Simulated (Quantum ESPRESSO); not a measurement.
## The states of the two spins in NiPSe3

Where do the states of the two spins of NiPSe3 lie?

Calculated with Quantum ESPRESSO 7.5; LDA; plane waves with GBRV 1.5 LDA potentials, no spin-orbit coupling.

## Step 1: The structure

It takes space group C2/m (No. 12, monoclinic). Conventional cell: a = 6.160 Å, b = 10.677 Å, c = 6.932 Å, α = 90.00°, β = 107.18°, γ = 90.00°. Ni has 6 Se at 2.50 to 2.51 Å nearest. P has 1 P at 2.24 Å and 3 Se at 2.25 Å nearest. Nearest to Se lie 1 P at 2.25 Å and 2 Ni at 2.50 Å. Nearest to Se lie 1 P at 2.25 Å and 2 Ni at 2.50 to 2.51 Å. Farther neighbours and most contacts between anions are not listed.

The cell comes from Materials Project 2023-11-01, a database of computed structures, and need not be the stable phase.

## Step 2: The magnetic state

This state came out lowest in a comparison of starts that is told elsewhere.

The input, pw.in:

```
&CONTROL
  calculation = 'scf'
  prefix = 'pwscf'
  outdir = './tmp'
  pseudo_dir = './pseudo'
  disk_io = 'low'
/
&SYSTEM
  ibrav = 0
  celldm(1) = 8
  nat = 10
  ntyp = 4
  ecutwfc = 40
  ecutrho = 280
  nbnd = 59
  occupations = 'smearing'
  smearing = 'fd'
  degauss = 0.00367493
  nspin = 2
  starting_magnetization(1) = 0.1111
  starting_magnetization(2) = -0.1111
  starting_magnetization(3) = 0
  starting_magnetization(4) = 0
/
&ELECTRONS
  conv_thr = 2d-08
  electron_maxstep = 150
  mixing_beta = 0.3
/
ATOMIC_SPECIES
Ni1    58.6934 ni_lda_v1.4.uspp.F.UPF
Ni2    58.6934 ni_lda_v1.4.uspp.F.UPF
P      30.9738 p_lda_v1.5.uspp.F.UPF
Se     78.9710 se_lda_v1.uspp.F.UPF
CELL_PARAMETERS alat
   0.7275873130345   -1.2610132980997    0.0000000000000
   0.7275873130345    1.2610132980997    0.0000000000000
  -0.4836572129840    0.0000000000000    1.5644662278394
ATOMIC_POSITIONS crystal
Ni1     0.3333510000    0.6666490000    0.0000000000
Ni2     0.6666490000    0.3333510000    0.0000000000
P       0.9435870000    0.9435870000    0.8307960000
P       0.0564130000    0.0564130000    0.1692040000
Se      0.2815500000    0.2815500000    0.7688510000
Se      0.7184500000    0.7184500000    0.2311490000
Se      0.9227560000    0.5644540000    0.7689520000
Se      0.5644540000    0.9227560000    0.7689520000
Se      0.0772440000    0.4355460000    0.2310480000
Se      0.4355460000    0.0772440000    0.2310480000
K_POINTS automatic
4 4 4 0 0 0
```

Started as:

```sh
> OMP_NUM_THREADS=1 mpirun -n 4 pw.x -nk 4 -in pw.in > pw.out
```

Output:

```text
Program PWSCF v.7.5 starts

     Message from routine setup:
     using ibrav=0 with symmetry is DISCOURAGED, use correct ibrav instead

     K-points division:     npool     =       4
     Subspace diagonalization in iterative solution of the eigenvalue problem:

     bravais-lattice index     =            0
     lattice parameter (alat)  =       8.0000  a.u.
     unit-cell volume          =    1469.8429 (a.u.)^3
     number of atoms/cell      =           10
     number of atomic types    =            4
     number of electrons       =        82.00
     number of Kohn-Sham states=           59
     kinetic-energy cutoff     =      40.0000  Ry
     charge density cutoff     =     280.0000  Ry
     scf convergence threshold =      2.0E-08
     mixing beta               =       0.3000
     number of iterations used =            8  plain     mixing
     Exchange-correlation= SLA  PZ   NOGX NOGC
                           (   1   1   0   0   0   0   0)

     celldm(1)=   8.000000  celldm(2)=   0.000000  celldm(3)=   0.000000
     celldm(4)=   0.000000  celldm(5)=   0.000000  celldm(6)=   0.000000

     crystal axes: (cart. coord. in units of alat)
               a(1) = (   0.727587  -1.261013   0.000000 )
               a(2) = (   0.727587   1.261013   0.000000 )
               a(3) = (  -0.483657   0.000000   1.564466 )

     reciprocal axes: (cart. coord. in units 2 pi/alat)
               b(1) = (  0.687203 -0.396507  0.212450 )
               b(2) = (  0.687203  0.396507  0.212450 )
               b(3) = ( -0.000000  0.000000  0.639196 )

     PseudoPot. # 1 for Ni read from file:
     ni_lda_v1.4.uspp.F.UPF
     Pseudo is Ultrasoft + core correction, Zval = 18.0

     PseudoPot. # 2 for Ni read from file:
     ni_lda_v1.4.uspp.F.UPF
     Pseudo is Ultrasoft + core correction, Zval = 18.0

     PseudoPot. # 3 for P  read from file:
     p_lda_v1.5.uspp.F.UPF
     Pseudo is Ultrasoft + core correction, Zval =  5.0

     PseudoPot. # 4 for Se read from file:
     se_lda_v1.uspp.F.UPF
     Pseudo is Ultrasoft + core correction, Zval =  6.0

     atomic species   valence    mass     pseudopotential
     Ni1              18.00    58.69340     Ni( 1.00)
     Ni2              18.00    58.69340     Ni( 1.00)
     P                 5.00    30.97380     P ( 1.00)
     Se                6.00    78.97100     Se( 1.00)

     Starting magnetic structure
     atomic species   magnetization
     Ni1             0.111
     Ni2            -0.111
     P               0.000
     Se              0.000

      2 Sym. Ops. (no inversion) found

   Cartesian axes

     site n.     atom                  positions (alat units)
         1        Ni1    tau(   1) = (   0.7275873   0.4202932   0.0000000  )
         2        Ni2    tau(   2) = (   0.7275873  -0.4202932   0.0000000  )
         3        P      tau(   3) = (   0.9712634   0.0000000   1.2997523  )
         4        P      tau(   4) = (   0.0002540  -0.0000000   0.2647139  )
         5        Se     tau(   5) = (   0.0378441   0.0000000   1.2028414  )
         6        Se     tau(   6) = (   0.9336733   0.0000000   0.3616248  )
         7        Se     tau(   7) = (   0.7101659  -0.4518236   1.2029994  )
         8        Se     tau(   8) = (   0.7101659   0.4518236   1.2029994  )
         9        Se     tau(   9) = (   0.2613515   0.4518236   0.3614668  )
        10        Se     tau(  10) = (   0.2613515  -0.4518236   0.3614668  )

     number of k points=    24  Fermi-Dirac smearing, width (Ry)=  0.0037
                       cart. coord. in units 2pi/alat
        k(    1) = (   0.0000000   0.0000000   0.0000000), wk =   0.0156250
        k(    2) = (   0.0000000   0.0000000   0.1597989), wk =   0.0312500
        k(    3) = (   0.0000000   0.0000000  -0.3195978), wk =   0.0156250
        k(    4) = (   0.1718007   0.0991266   0.0531125), wk =   0.0625000
        k(    5) = (   0.1718007   0.0991266   0.2129114), wk =   0.0625000
        [... 19 further k-points ...]

     Dense  grid:   116123 G-vectors     FFT dimensions: (  64,  64,  72)

     Smooth grid:    50317 G-vectors     FFT dimensions: (  48,  48,  54)

     Check: negative core charge=   -0.000002
     Generating pointlists ...
     new r_m :   0.2437 (alat units)  1.9496 (a.u.) for type    1
     new r_m :   0.2437 (alat units)  1.9496 (a.u.) for type    2
     new r_m :   0.2184 (alat units)  1.7471 (a.u.) for type    3
     new r_m :   0.2189 (alat units)  1.7512 (a.u.) for type    4

     Initial potential from superposition of free atoms

     starting charge      77.9994, renormalised to      82.0000
     Starting wfcs are   58 randomized atomic wfcs +    1 random wfcs

     Self-consistent Calculation

     iteration #  1     ecut=    40.00 Ry     beta= 0.30
     Davidson diagonalization with overlap
     ethr =  1.00E-02,  avg # of iterations =  5.6

     total energy              =    -957.83530903 Ry
     estimated scf accuracy    <      47.79189830 Ry

     total magnetization       =     0.00 Bohr mag/cell
     absolute magnetization    =     3.13 Bohr mag/cell

     iteration #  2     ecut=    40.00 Ry     beta= 0.30
     Davidson diagonalization with overlap
     ethr =  1.00E-02,  avg # of iterations =  3.0

     total energy              =    -976.35249269 Ry
     estimated scf accuracy    <      47.16425468 Ry

     total magnetization       =     0.00 Bohr mag/cell
     absolute magnetization    =     0.24 Bohr mag/cell

     [... further iterations left out ...]

     iteration # 19     ecut=    40.00 Ry     beta= 0.30
     Davidson diagonalization with overlap
     ethr =  3.18E-10,  avg # of iterations =  2.1

     total energy              =    -976.72999450 Ry
     estimated scf accuracy    <       0.00000196 Ry

     total magnetization       =     0.00 Bohr mag/cell
     absolute magnetization    =     1.53 Bohr mag/cell

     iteration # 20     ecut=    40.00 Ry     beta= 0.30
     Davidson diagonalization with overlap
     ethr =  3.18E-10,  avg # of iterations =  1.5

     Magnetic moment per site  (integrated on atomic sphere of radius R)
     atom   1 (R=0.244)  charge= 16.6414  magn=  0.5470
     atom   2 (R=0.244)  charge= 16.6414  magn= -0.5470
     atom   3 (R=0.218)  charge=  2.5373  magn= -0.0000
     atom   4 (R=0.218)  charge=  2.5373  magn= -0.0000
     atom   5 (R=0.219)  charge=  2.9822  magn=  0.0000
     atom   6 (R=0.219)  charge=  2.9822  magn=  0.0000
     atom   7 (R=0.219)  charge=  2.9820  magn= -0.0007
     atom   8 (R=0.219)  charge=  2.9820  magn=  0.0007
     atom   9 (R=0.219)  charge=  2.9820  magn=  0.0007
     atom  10 (R=0.219)  charge=  2.9820  magn= -0.0007

     End of self-consistent calculation

     [... lines left out ...]
     the Fermi energy is     6.8556 ev

!    total energy              =    -976.72999468 Ry
     estimated scf accuracy    <       0.00000002 Ry
     smearing contrib. (-TS)   =      -0.00267632 Ry
     internal energy E=F+TS    =    -976.72731835 Ry

     The total energy is F=E-TS. E is the sum of the following terms:
     one-electron contribution =    -805.25261722 Ry
     hartree contribution      =     434.82757464 Ry
     xc contribution           =    -257.60068873 Ry
     ewald contribution        =    -348.70158704 Ry

     total magnetization       =     0.00 Bohr mag/cell
     absolute magnetization    =     1.53 Bohr mag/cell

     convergence has been achieved in  20 iterations

=------------------------------------------------------------------------------=
   JOB DONE.
=------------------------------------------------------------------------------=
```

The job ended after 3.2 min (4 MPI ranks of Arm Neoverse V2, shared host; peak memory 1.2 GiB).

Spin moment in the atom's sphere by atom:

| atom | spin moment in the atom's sphere (μB) |
| --- | --- |
| Ni1 | 0.547 |
| Ni2 | -0.547 |
| P3 | 0.000 |
| P4 | 0.000 |
| Se5 | 0.000 |
| Se6 | 0.000 |
| Se7 | -0.001 |
| Se8 | 0.001 |
| Se9 | 0.001 |
| Se10 | -0.001 |

Read from the output:

| Property | Result |
| --- | --- |
| smearing term TS | 0.03641 eV |
| magnetization | 0 μB |
| absolute magnetization | 1.53 μB |
| final state | antiferromagnetic |

(Continued in part 2 of 2.)

[Logs and program files are shortened in this print: banners, set-up blocks, solver, clock and traceback lines can be left out without a mark of their own.]

[Logs are printed without paths, hosts, clocks, repeated set-up lines and the standing remarks that a program may print on its own settings, such as how far it seeks lower states.]

[Hosts, paths, dates, database ids (printed as entryN), source tags and the programs' standing remarks are cut or masked in the printed files.]

[Where a cell is said to come from a database of computed structures, the database is the Materials Project.]
